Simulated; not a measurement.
# The substitutional impurity Zr_Be in Be2C (Fm-3m) at charge +1

How does the lattice of Be2C (Fm-3m) respond to Zr_Be at charge +1, and which states lie at the filling edge? The model is a cell of 81 host atoms with 1 Be taken out and 1 Zr put in.

Method: plane-wave PAW DFT, PBE and HSE06; relaxation and single points of a defect supercell at fixed charge in a uniform background.

This is a report of a sequence of runs, with most program output left out.

In doubt: a hybrid run on one k-point (step 4), which bears on gaps, levels and energies.

## (1) Starting point

The cell holds 81 atoms: 53 Be, 27 C and 1 Zr. Its edges and angles: a = 9.135 Å, b = 9.135 Å, c = 9.135 Å, α = 60.0°, β = 60.0°, γ = 60.0°. It derives from Be2C (space group Fm-3m). Nearest the centre at fractional (0.417, 0.417, 0.417): Zr41 at 0.00 Å, C51 at 1.86 Å, C69 at 1.86 Å, C45 at 1.86 Å, C42 at 1.86 Å, Be13 at 2.15 Å, Be31 at 2.15 Å, Be37 at 2.15 Å. The cell carries charge +1.

Screening for the image-charge correction: ε∞ = 6.97, ε0 = 14.34, computed on the host (DFPT, PBEsol).

The cell's shortest repeat is 9.1 Å.

Spin is on, and the cell's moment is fixed at 1 μB.

## (2) Relaxation, PBE

Random displacements of about 0.05 Å break the site symmetry at the start, so that the relaxation can reach a distorted minimum if there is one. Forces are taken at the zone centre alone. The cell holds 1 electron fewer than the neutral one, with a uniform background that keeps it neutral on the whole. The electron count is odd, so at least one spin is unpaired; this run locks the moment at 1 μB.

The input, qp1_M1.relax/input.yaml:

```yaml
crystal:
  lattice:
    - [0.0, 2.15303083, 2.15303083]
    - [2.15303083, 0.0, 2.15303083]
    - [2.15303083, 2.15303083, 0.0]
  atoms:
    - { symbol: Be, position: [0.75, 0.75, 0.75] }
    - { symbol: Be, position: [0.25, 0.25, 0.25] }
    - { symbol: C, position: [0.0, 0.0, 0.0] }
  supercell: [3, 3, 3]
  defects: [{ substitution: { at: 40, symbol: Zr } }]
total_charge: 1
basis:
  ecutwfc: 420
  xc_grid: 2
hamiltonian:
  xc: pbe
kpoints:
  mp_grid: { grid: [1, 1, 1] }
magnetization:
  spin_polarized: true
  initial_magnetization: 1
  spin_locking: { lock_magnetization: hard }
scf:
  occupations: { method: fixed }
  max_iter: 60
output:
  forces: true
  charged_corrections:
    epsilon: 6.97
    static_epsilon: 14.34
    defect_position: [0.416667, 0.416667, 0.416667]
relax:
  f_tol: 0.02
  max_steps: 60
  random_displacement: { amplitude: 0.05, seed: 785 }
checkpoint:
  write: "../qp1_M1.relax.run"
  compress: false
  write_wavefunctions: true
  write_every: 100000
```

Run with:

```sh
dft run input.yaml --threads 32 --pin off --max-ram 131891MiB --backend cuda --events-out ev --progress --plain --runs-dir out
```

Elapsed: 11 s, on 1 × NVIDIA GB200 with 32 threads of Arm Neoverse V2, shared host; peak memory 1.3 GiB.

Relaxation path:

| step | energy less that of the first step (eV) | largest force component (eV/Å) |
| --- | --- | --- |
| 1 | 0.0000 | 5.9302 |
| 2 | -4.9150 | 2.3424 |
| 3 | -6.4570 | 0.2794 |
| 4 | -6.4691 | 0.1933 |
| 5 | -6.4785 | 0.1048 |
| 6 | -6.4827 | 0.0587 |
| 7 | -6.4754 | 0.4919 |
| 8 | -6.4930 | 0.1003 |
| 9 | -6.5130 | 0.3275 |
| 10 | -6.5152 | 0.6390 |
| 11 | -6.3617 | 1.3612 |
| 12 | -6.5730 | 0.0846 |
| 13 | -6.5655 | 0.1803 |
| 14 | -6.5780 | 0.0433 |
| 15 | -6.5689 | 0.3429 |
| 16 | -6.5792 | 0.0225 |
| 17 | -6.5794 | 0.0130 |

Relaxation steps 7, 11, 13, 15 were tried and not accepted.

The atoms that moved most (Å, from the sites as typed, ahead of the random displacement, the mean shift of all atoms taken out):

| atom | dx | dy | dz | length |
| --- | --- | --- | --- | --- |
| Be13 | 0.296 | -0.260 | 0.260 | 0.472 |
| C45 | 0.001 | 0.210 | -0.211 | 0.297 |
| Be31 | 0.032 | 0.234 | -0.091 | 0.253 |
| Be4 | 0.030 | 0.089 | -0.234 | 0.252 |
| C51 | 0.159 | -0.132 | 0.131 | 0.245 |
| Be37 | -0.063 | 0.054 | 0.210 | 0.226 |
| Be10 | -0.061 | -0.209 | -0.054 | 0.224 |
| C69 | -0.071 | 0.052 | 0.105 | 0.137 |

The largest force component ends at 0.0130 eV/Å, within the tolerance of 0.02 eV/Å. The energy fell by 6.58 eV, counted from the randomly displaced start.

Neighbours of Zr41 at the end:

| atom | distance (Å) |
| --- | --- |
| C45 | 2.030 |
| C51 | 2.057 |
| C42 | 2.073 |
| C69 | 2.073 |
| Be13 | 2.353 |
| Be31 | 2.372 |
| Be4 | 2.373 |
| Be10 | 2.388 |
| Be37 | 2.389 |
| Be28 | 2.404 |

## (3) Levels and charges at this geometry

This run also reports how far each state near the gap is spread, and the spin density at the nuclei.

The input, qp1_M1.semi/input.yaml:

```yaml
crystal:
  checkpoint: "../qp1_M1.relax.run"
  host: checkpoint
total_charge: 1
basis:
  ecutwfc: 420
  xc_grid: 2
hamiltonian:
  xc: pbe
kpoints:
  mp_grid: { grid: [1, 1, 1] }
magnetization:
  spin_polarized: true
  initial_magnetization: 1
  spin_locking: { lock_magnetization: hard }
scf:
  occupations: { method: fixed }
  max_iter: 60
output:
  forces: true
  charged_corrections:
    epsilon: 6.97
    static_epsilon: 14.34
    defect_position: [0.416667, 0.416667, 0.416667]
  eigenvalues: true
  eigenstates: { localisation: true }
  efg: {}
checkpoint:
  read: "../qp1_M1.relax.run"
  write: "../qp1_M1.semi.run"
  compress: false
  write_wavefunctions: false
  write_every: 100000
```

It took 2.9 s on 1 × NVIDIA GB200 with 32 threads; peak memory 1.7 GiB; 34 s of CPU time.

States next to the filling edge at the first k-point, on the run's own zero (eigenstates.tsv). The participation number counts the atoms that a state is spread over, of 81; bands count from 0.

| spin | band | energy (eV) | occupation | participation | largest share on | share |
| --- | --- | --- | --- | --- | --- | --- |
| down | 106 | 8.918 | 1.00 | 36.5 | C15 | 0.08 |
| down | 107 | 8.974 | 1.00 | 33.4 | C45 | 0.08 |
| down | 108 | 9.045 | 1.00 | 32.0 | C45 | 0.08 |
| down | 109 | 10.141 | 1.00 | 44.5 | C66 | 0.04 |
| down | 110 | 10.184 | 1.00 | 44.7 | C81 | 0.04 |
| down | 111 | 10.211 | 1.00 | 44.3 | C63 | 0.04 |
| down | 112 | 11.834 | 0.00 | 14.4 | Zr41 | 0.23 |
| down | 113 | 11.848 | 0.00 | 17.2 | Zr41 | 0.19 |
| down | 114 | 12.321 | 0.00 | 41.1 | Zr41 | 0.10 |
| down | 115 | 12.432 | 0.00 | 40.4 | Zr41 | 0.10 |
| down | 116 | 12.456 | 0.00 | 37.2 | Zr41 | 0.12 |
| up | 107 | 8.956 | 1.00 | 34.3 | C45 | 0.07 |
| up | 108 | 9.025 | 1.00 | 32.7 | C45 | 0.08 |
| up | 109 | 10.121 | 1.00 | 44.7 | C66 | 0.04 |
| up | 110 | 10.171 | 1.00 | 44.5 | C81 | 0.04 |
| up | 111 | 10.204 | 1.00 | 44.3 | C63 | 0.04 |
| up | 112 | 11.409 | 1.00 | 13.9 | Zr41 | 0.21 |
| up | 113 | 11.733 | 0.00 | 13.8 | Zr41 | 0.23 |
| up | 114 | 12.228 | 0.00 | 37.5 | Zr41 | 0.11 |
| up | 115 | 12.367 | 0.00 | 36.6 | Zr41 | 0.11 |
| up | 116 | 12.382 | 0.00 | 39.2 | Zr41 | 0.11 |
| up | 117 | 12.570 | 0.00 | 70.4 | C81 | 0.03 |

Under PBE at the zone centre alone, the highest filled state is spin up, spread over 14 of 81 atoms, and the lowest empty one, 0.32 eV above it, is spin up, spread over 14 of 81 atoms.

The largest moments in the atoms' spheres: Zr41 0.13, Be13 0.05, C15 0.01, C30 0.01, Be14 0.01, Be68 0.01 μB.

Isotropic hyperfine couplings from the contact spin densities (Fermi contact term with core polarisation, no dipolar part), the largest:

| atom | isotope | distance from the centre (Å) | contact spin density (e/Å³) | A (MHz) |
| --- | --- | --- | --- | --- |
| C15 | 13C | 4.69 | 0.404 | 67.3 |
| C30 | 13C | 4.65 | 0.212 | 35.3 |
| Zr41 | 91Zr | 0.13 | -0.401 | 24.8 |
| C66 | 13C | 3.58 | 0.139 | 23.1 |
| C63 | 13C | 3.62 | 0.126 | 21.1 |
| C36 | 13C | 3.62 | 0.125 | 20.8 |
| C33 | 13C | 4.66 | 0.120 | 19.9 |
| C6 | 13C | 4.66 | 0.116 | 19.3 |
| C12 | 13C | 4.68 | 0.0813 | 13.5 |
| C39 | 13C | 4.69 | 0.0787 | 13.1 |

## (4) Single point, HSE06

Exact exchange opens the gap and lessens the self-interaction that spreads bound carriers; this run is a single point, since a relaxation would cost many times more. This run also reports how far each state near the gap is spread, and the spin density at the nuclei.

qp1_M1.hyb/input.yaml, as its differences from qp1_M1.semi/input.yaml of step 3:

```diff
@@ -8,3 +8,3 @@
 hamiltonian:
-  xc: pbe
+  xc: hse06
 kpoints:
@@ -29,3 +29,3 @@
   read: "../qp1_M1.relax.run"
-  write: "../qp1_M1.semi.run"
+  write: "../qp1_M1.hyb.run"
   compress: false
```

Run time: 8.7 s. Hardware: 1 × NVIDIA GB200 with 32 threads; peak memory 2.3 GiB.

Under HSE06 at the zone centre alone the largest force component on this structure is 0.13 eV/Å, so it isn't at rest in these settings.

Under HSE06 at the zone centre alone, the highest filled state is spin up, spread over 12 of 81 atoms, and the lowest empty one, 1.04 eV above it, is spin up, spread over 14 of 81 atoms.

The largest moments in the atoms' spheres: Zr41 0.15, Be13 0.05, C15 0.01, C30 0.01, Be35 0.01, Be14 0.01 μB.

Isotropic hyperfine couplings from the contact spin densities (Fermi contact term with core polarisation, no dipolar part), the largest:

| atom | isotope | distance from the centre (Å) | contact spin density (e/Å³) | A (MHz) |
| --- | --- | --- | --- | --- |
| C15 | 13C | 4.69 | 0.358 | 59.6 |
| C30 | 13C | 4.65 | 0.199 | 33.1 |
| Zr41 | 91Zr | 0.13 | -0.512 | 31.6 |
| C33 | 13C | 4.66 | 0.103 | 17.2 |
| C66 | 13C | 3.58 | 0.103 | 17.2 |

## (5) Outcome

```yaml
charge: +1
total_moment: 1.00 μB, locked in the input
energy_gained_in_the_first_finished_relaxation_of_this_state_as_set_up: 6.58 eV, from the randomly displaced start
largest_displacement_from_the_ideal_sites_pbe: 0.47 Å
neighbours_of_zr41_pbe: C 2.03, C 2.06, C 2.07, C 2.07, Be 2.35, Be 2.37, Be 2.37, Be 2.39, Be 2.39, Be 2.40 Å
move_of_zr41_off_its_site: 0.13 Å
highest_filled_state_at_the_first_k_point_pbe_zone_centre_alone: spin up, spread over 14 of 81 atoms
lowest_empty_state_at_the_first_k_point_pbe_zone_centre_alone: 0.32 eV above it, spin up, spread over 14 of 81 atoms
largest_moment_in_an_atom_s_sphere_pbe_zone_centre_alone: 0.13 μB on Zr41, 0.1 Å from the centre
largest_contact_hyperfine_coupling_pbe_zone_centre_alone: 67 MHz (13C, C15)
highest_filled_state_at_the_first_k_point_hse06_zone_centre_alone: spin up, spread over 12 of 81 atoms
lowest_empty_state_at_the_first_k_point_hse06_zone_centre_alone: 1.04 eV above it, spin up, spread over 14 of 81 atoms
largest_moment_in_an_atom_s_sphere_hse06_zone_centre_alone: 0.15 μB on Zr41, 0.1 Å from the centre
largest_contact_hyperfine_coupling_hse06_zone_centre_alone: 60 MHz (13C, C15)
```

At charge +1 the cell relaxes by 6.58 eV from its start (a figure that depends in part on that start) in its first finished relaxation; after the last one (PBE) atoms stand up to 0.47 Å from the ideal sites; at the first k-point (PBE, zone centre alone) the highest filled state is spread over 14 of 81 atoms and the lowest empty one lies 0.32 eV above it. The energy fell by 6.579 eV from the randomly displaced start; against the sites as typed, Be13 ends farthest off, by 0.47 Å, once the mean shift is taken out. Keep in mind (PBE results): sampling at the zone centre alone can move energies of charged and open-shell states by tenths of an eV or more in cells of this size; PBE makes the gap too small and tends to spread out bound carriers.

[Logs are printed without paths, hosts, clocks, repeated set-up lines and the standing remarks that a program may print on its own settings, such as how far it seeks lower states.]

[Hosts, paths, dates, database ids (printed as entryN), source tags and the programs' standing remarks are cut or masked in the printed files.]

[A defect's name tells the site on which it was built; relaxed atoms can leave that site.]

[For some hosts the program warned that the k-mesh of the response run may be too coarse for force constants and the static dielectric constant; such warnings are not shown here.]
